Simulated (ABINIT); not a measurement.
# Beyond one shot: KBr (Pm-3m), part 3 of 3

How far does self-consistency move the gap of KBr (Pm-3m)?

ABINIT 10.8.3; LDA and many-body steps on it, plane waves. Known limits of the many-body steps: not at the basis limit; no spin-orbit coupling; coarse k mesh.

So far. Step 11 (Self-consistent COHSEX, cycle 3): Against the cycle before, the gap moves by +0.087 eV.

## 12. Screening, 2×2×2 mesh, 35 bands, screening to 87.1 eV

This step: RPA screening on LDA, plane waves, norm-conserving pseudopotentials.

run.abi reads:

```
acell 3*1.0 Angstrom
rprim 
  4.043499000000 0.000000000000 0.000000000000
  0.000000000000 4.043499000000 0.000000000000
  0.000000000000 0.000000000000 4.043499000000
ntypat 2
znucl 19 35
natom 2
typat 1 2
xred 
  0.000000000000 0.000000000000 0.000000000000
  0.500000000000 0.500000000000 0.500000000000
pp_dirpath "pseudos"
pseudos "K.upf, Br.upf"
ecut 32
ngkpt 2 2 2
nshiftk 1
shiftk 0 0 0
kptopt 1
chksymbreak 0
istwfk *1
occopt 1
irdwfk 1
optdriver 3
nband 35
ecuteps 3.2
inclvkb 2
awtr 1
symchi 1
gwcalctyp 27
nfreqre 1
nfreqim 0
mbpt_sciss 4.036 eV
nqptdm 1
qptdm 
  0 0 0
indata_prefix "in"
outdata_prefix "out"
tmpdata_prefix "tmp"
```

Run with:

```sh
$ OMP_NUM_THREADS=1 mpirun -n 4 abinit run.abi > log
```

Numbers of over 12 decimals in the logs are rounded to 6 here.

The log of the run:

```text
.Version 10.8.3 of ABINIT. v10.8.2 released Aug 2026.

 Symmetries : space group Pm -3 m (#221); Bravais cP (primitive cubic)
[... echo of the input left out ...]
== DATASET  1 ==================================================================
-   mpi_nproc: 4, omp_nthreads: 1 (-1 if OMP is not activated)

--- !DatasetInfo
iteration_state: {dtset: 1, }
dimensions: {natom: 2, nkpt: 4, mband: 35, nsppol: 1, nspinor: 1, nspden: 1, mpw: 3900, }
cutoff_energies: {ecut:  32.0, pawecutdg:  -1.0, }
[...]
[... chi0 elements left out ...]
 For q-point:  0.000010 0.000020 0.000030
  dielectric constant =   2.7679
  dielectric constant without local fields =   3.1218

  Average fulfillment of the sum rule on Im[epsilon] for q-point    1 :     57.15  [%]
[... wings left out ...]
== END DATASET(S) ==============================================================
================================================================================

 -outvars: echo values of variables after computation  --------
           etotal      0.0000000000E+00
            nband          35
             nkpt           4
          spgroup         221
 [... the other variables as echoed above ...]

 Calculation completed.
```

Run time: 2.7 s. Hardware: 4 MPI ranks of Arm Neoverse V1, shared host; peak memory 0.1 GiB; 10 s of CPU time.

This step gave:

* ε∞ with local fields, on this mesh, along the program's q direction: 2.768
* the same without local fields: 3.122
* plasma frequency: 18.27 eV
* plane waves in the screening matrix: 123

This screening uses the functional's bands under a rigid shift, the mean opening of the cycle before.

## 13. Screening, 2×2×2 mesh, 35 bands, screening to 87.1 eV

This step: RPA screening on LDA from quasiparticle energies and orbitals, plane waves, norm-conserving pseudopotentials.

Changes to run.abi since step 12:

```diff
@@ -32,6 +32,8 @@
 nfreqim 0
-mbpt_sciss 4.036 eV
-nqptdm 1
+irdqps 1
+nqptdm 3
 qptdm 
-  0 0 0
+  0.5000000000 0.0000000000 0.0000000000
+  0.5000000000 0.5000000000 0.0000000000
+  0.5000000000 0.5000000000 0.5000000000
 indata_prefix "in"
```

mrgscr.stdin reads:

```
2
merged
q0_SCR
out_SCR
1
```

Run with:

```sh
$ OMP_NUM_THREADS=1 mpirun -n 4 abinit run.abi > log; mrgscr < mrgscr.stdin
```

The log of the run:

```text
.Version 10.8.3 of ABINIT. v10.8.2 released Aug 2026.

 Symmetries : space group Pm -3 m (#221); Bravais cP (primitive cubic)
[... echo of the input left out ...]
== DATASET  1 ==================================================================
-   mpi_nproc: 4, omp_nthreads: 1 (-1 if OMP is not activated)

--- !DatasetInfo
iteration_state: {dtset: 1, }
dimensions: {natom: 2, nkpt: 4, mband: 35, nsppol: 1, nspinor: 1, nspden: 1, mpw: 3900, }
cutoff_energies: {ecut:  32.0, pawecutdg:  -1.0, }
[...]
q-point number  1        q = ( 0.500000, 0.000000, 0.000000) [r.l.u.]
--------------------------------------------------------------------------------
[... chi0 elements left out ...]
  Average fulfillment of the sum rule on Im[epsilon] for q-point    2 :     77.83  [%]

--------------------------------------------------------------------------------
  q-point number  2        q = ( 0.500000, 0.500000, 0.000000) [r.l.u.]
--------------------------------------------------------------------------------
[... chi0 elements left out ...]
  Average fulfillment of the sum rule on Im[epsilon] for q-point    3 :     72.17  [%]

 [... 1 further q-points ...]
```

Run time: 2.5 s. Hardware: 4 MPI ranks; peak memory 0.1 GiB.

This step gave:

- plasma frequency: 18.27 eV
- plane waves in the screening matrix: 123

This screening reads the quasiparticle levels of the cycle before.

## 14. Self-consistent COHSEX, cycle 4

This step: self-consistent COHSEX on LDA, plane waves, norm-conserving pseudopotentials.

Changes to run.abi since step 13:

```diff
@@ -23,14 +23,10 @@
 irdwfk 1
-optdriver 3
+optdriver 4
 nband 35
-ecuteps 3.2
-inclvkb 2
-awtr 1
-symchi 1
 gwcalctyp 27
-nfreqre 1
-nfreqim 0
-irdqps 1
-nqptdm 3
-qptdm 
+ecutsigx 32
+symsigma 0
+nkptgw 4
+kptgw 
+  0.0000000000 0.0000000000 0.0000000000
   0.5000000000 0.0000000000 0.0000000000
@@ -38,2 +34,10 @@
   0.5000000000 0.5000000000 0.5000000000
+bdgw 
+  1 14
+  1 14
+  1 14
+  1 14
+ecuteps 3.2
+irdscr 1
+irdqps 1
 indata_prefix "in"
```

Run with:

```sh
$ OMP_NUM_THREADS=1 mpirun -n 4 abinit run.abi > log
```

The log of the run:

```text
.Version 10.8.3 of ABINIT. v10.8.2 released Aug 2026.

 Symmetries : space group Pm -3 m (#221); Bravais cP (primitive cubic)
[... echo of the input left out ...]
== DATASET  1 ==================================================================
-   mpi_nproc: 4, omp_nthreads: 1 (-1 if OMP is not activated)

--- !DatasetInfo
iteration_state: {dtset: 1, }
dimensions: {natom: 2, nkpt: 4, mband: 35, nsppol: 1, nspinor: 1, nspden: 1, mpw: 3900, }
cutoff_energies: {ecut:  32.0, pawecutdg:  -1.0, }
[...]
.  kptgw no:  2; Maximum DeltaE = (  -0.015   0.000) for band index:  1
.  kptgw no:  3; Maximum DeltaE = (  -0.015   0.000) for band index:  1
.  kptgw no:  4; Maximum DeltaE = (  -0.015  -0.000) for band index:  1

== END DATASET(S) ==============================================================
================================================================================

 -outvars: echo values of variables after computation  --------
           etotal      0.0000000000E+00
            nband          35
             nkpt           4
          spgroup         221
 [... the other variables as echoed above ...]

 Calculation completed.
```

Elapsed: 4.2 s, on 4 MPI ranks; peak memory 0.66 GiB.

This step gave:

- quasiparticle gap on the mesh: 7.397 eV
- gap of the density functional on the mesh: 3.473 eV
- k of the valence top: 0.5, 0.5, 0
- k of the conduction bottom: 0, 0, 0
- least direct quasiparticle gap on the computed points: 7.687 eV

Against the cycle before, the gap moves by +0.006 eV.

## 15. Side by side

Times are wall times on 4 MPI ranks of Arm Neoverse V1, shared host, good to a factor of about two. A run's time includes the screening step that it read.

```tsv
run	mesh	bands	screening cutoff (eV)	DFT gap (eV)	gap on the mesh (eV)	direct (eV)	ε∞ used	time
G0W0	2×2×2	35	87.1	3.473	5.693	5.995	3.76	5.8 s
self-consistent COHSEX, cycle 1	2×2×2	35	87.1	3.473	6.823	7.105	3.76	6.9 s
self-consistent COHSEX, cycle 2	2×2×2	35	87.1	3.473	7.304	7.595	2.86	9.1 s
self-consistent COHSEX, cycle 3	2×2×2	35	87.1	3.473	7.391	7.681	2.78	9.2 s
self-consistent COHSEX, cycle 4	2×2×2	35	87.1	3.473	7.397	7.687	2.77	9.4 s
```

## 16. Results

* G0W0: 5.693 eV
* self-consistent COHSEX, cycle 1: 6.823 eV
* self-consistent COHSEX, cycle 2: 7.304 eV
* self-consistent COHSEX, cycle 3: 7.391 eV
* self-consistent COHSEX, cycle 4: 7.397 eV
* known limits: not at the basis limit; no spin-orbit coupling; coarse k mesh

What this shows: Only the bands that the input lists are updated; the others, empty or deep, keep the functional's energies or take a rigid shift. Self-consistent COHSEX ends at 7.40 eV, +1.70 eV from G0W0, after 4 cycles that took 32 s beside the first screening; the last moved the gap by 0.006 eV. Bands and cutoff are finite, so the gap is not at the basis limit. The miss can reach some tenths of an eV and take either sign; the mesh is an error of its own. The 2×2×2 mesh is coarse for this cell, which bears on the long-range parts of exchange and screening. In the updated screening the q = 0 part is built from Kohn-Sham bands under a rigid shift, the other q from the quasiparticle levels. The many-body steps are scalar-relativistic: spin-orbit coupling is not in them.

[Paths, hosts, dates, memory and timing lines, banners, echoed tables and standing remarks are left out of the program output.]

[Logs are printed without paths, hosts, clocks, repeated set-up lines and the standing remarks that a program may print on its own settings, such as how far it seeks lower states.]

[Runs of the session that timed out or met a known fault of the program may be left out.]

[Hosts, paths, dates, database ids (printed as entryN), source tags and the programs' standing remarks are cut or masked in the printed files.]

[G0W0 gaps are taken among the corrected bands and points alone; a level outside them can change the order at an edge.]

[Where the unnamed code stands beside ABINIT at settings called matched, ABINIT's density can come from a denser mesh and the files from another edition; pairs whose starting gaps differed by over 0.03 eV were left out, so agreement reads better than it is.]
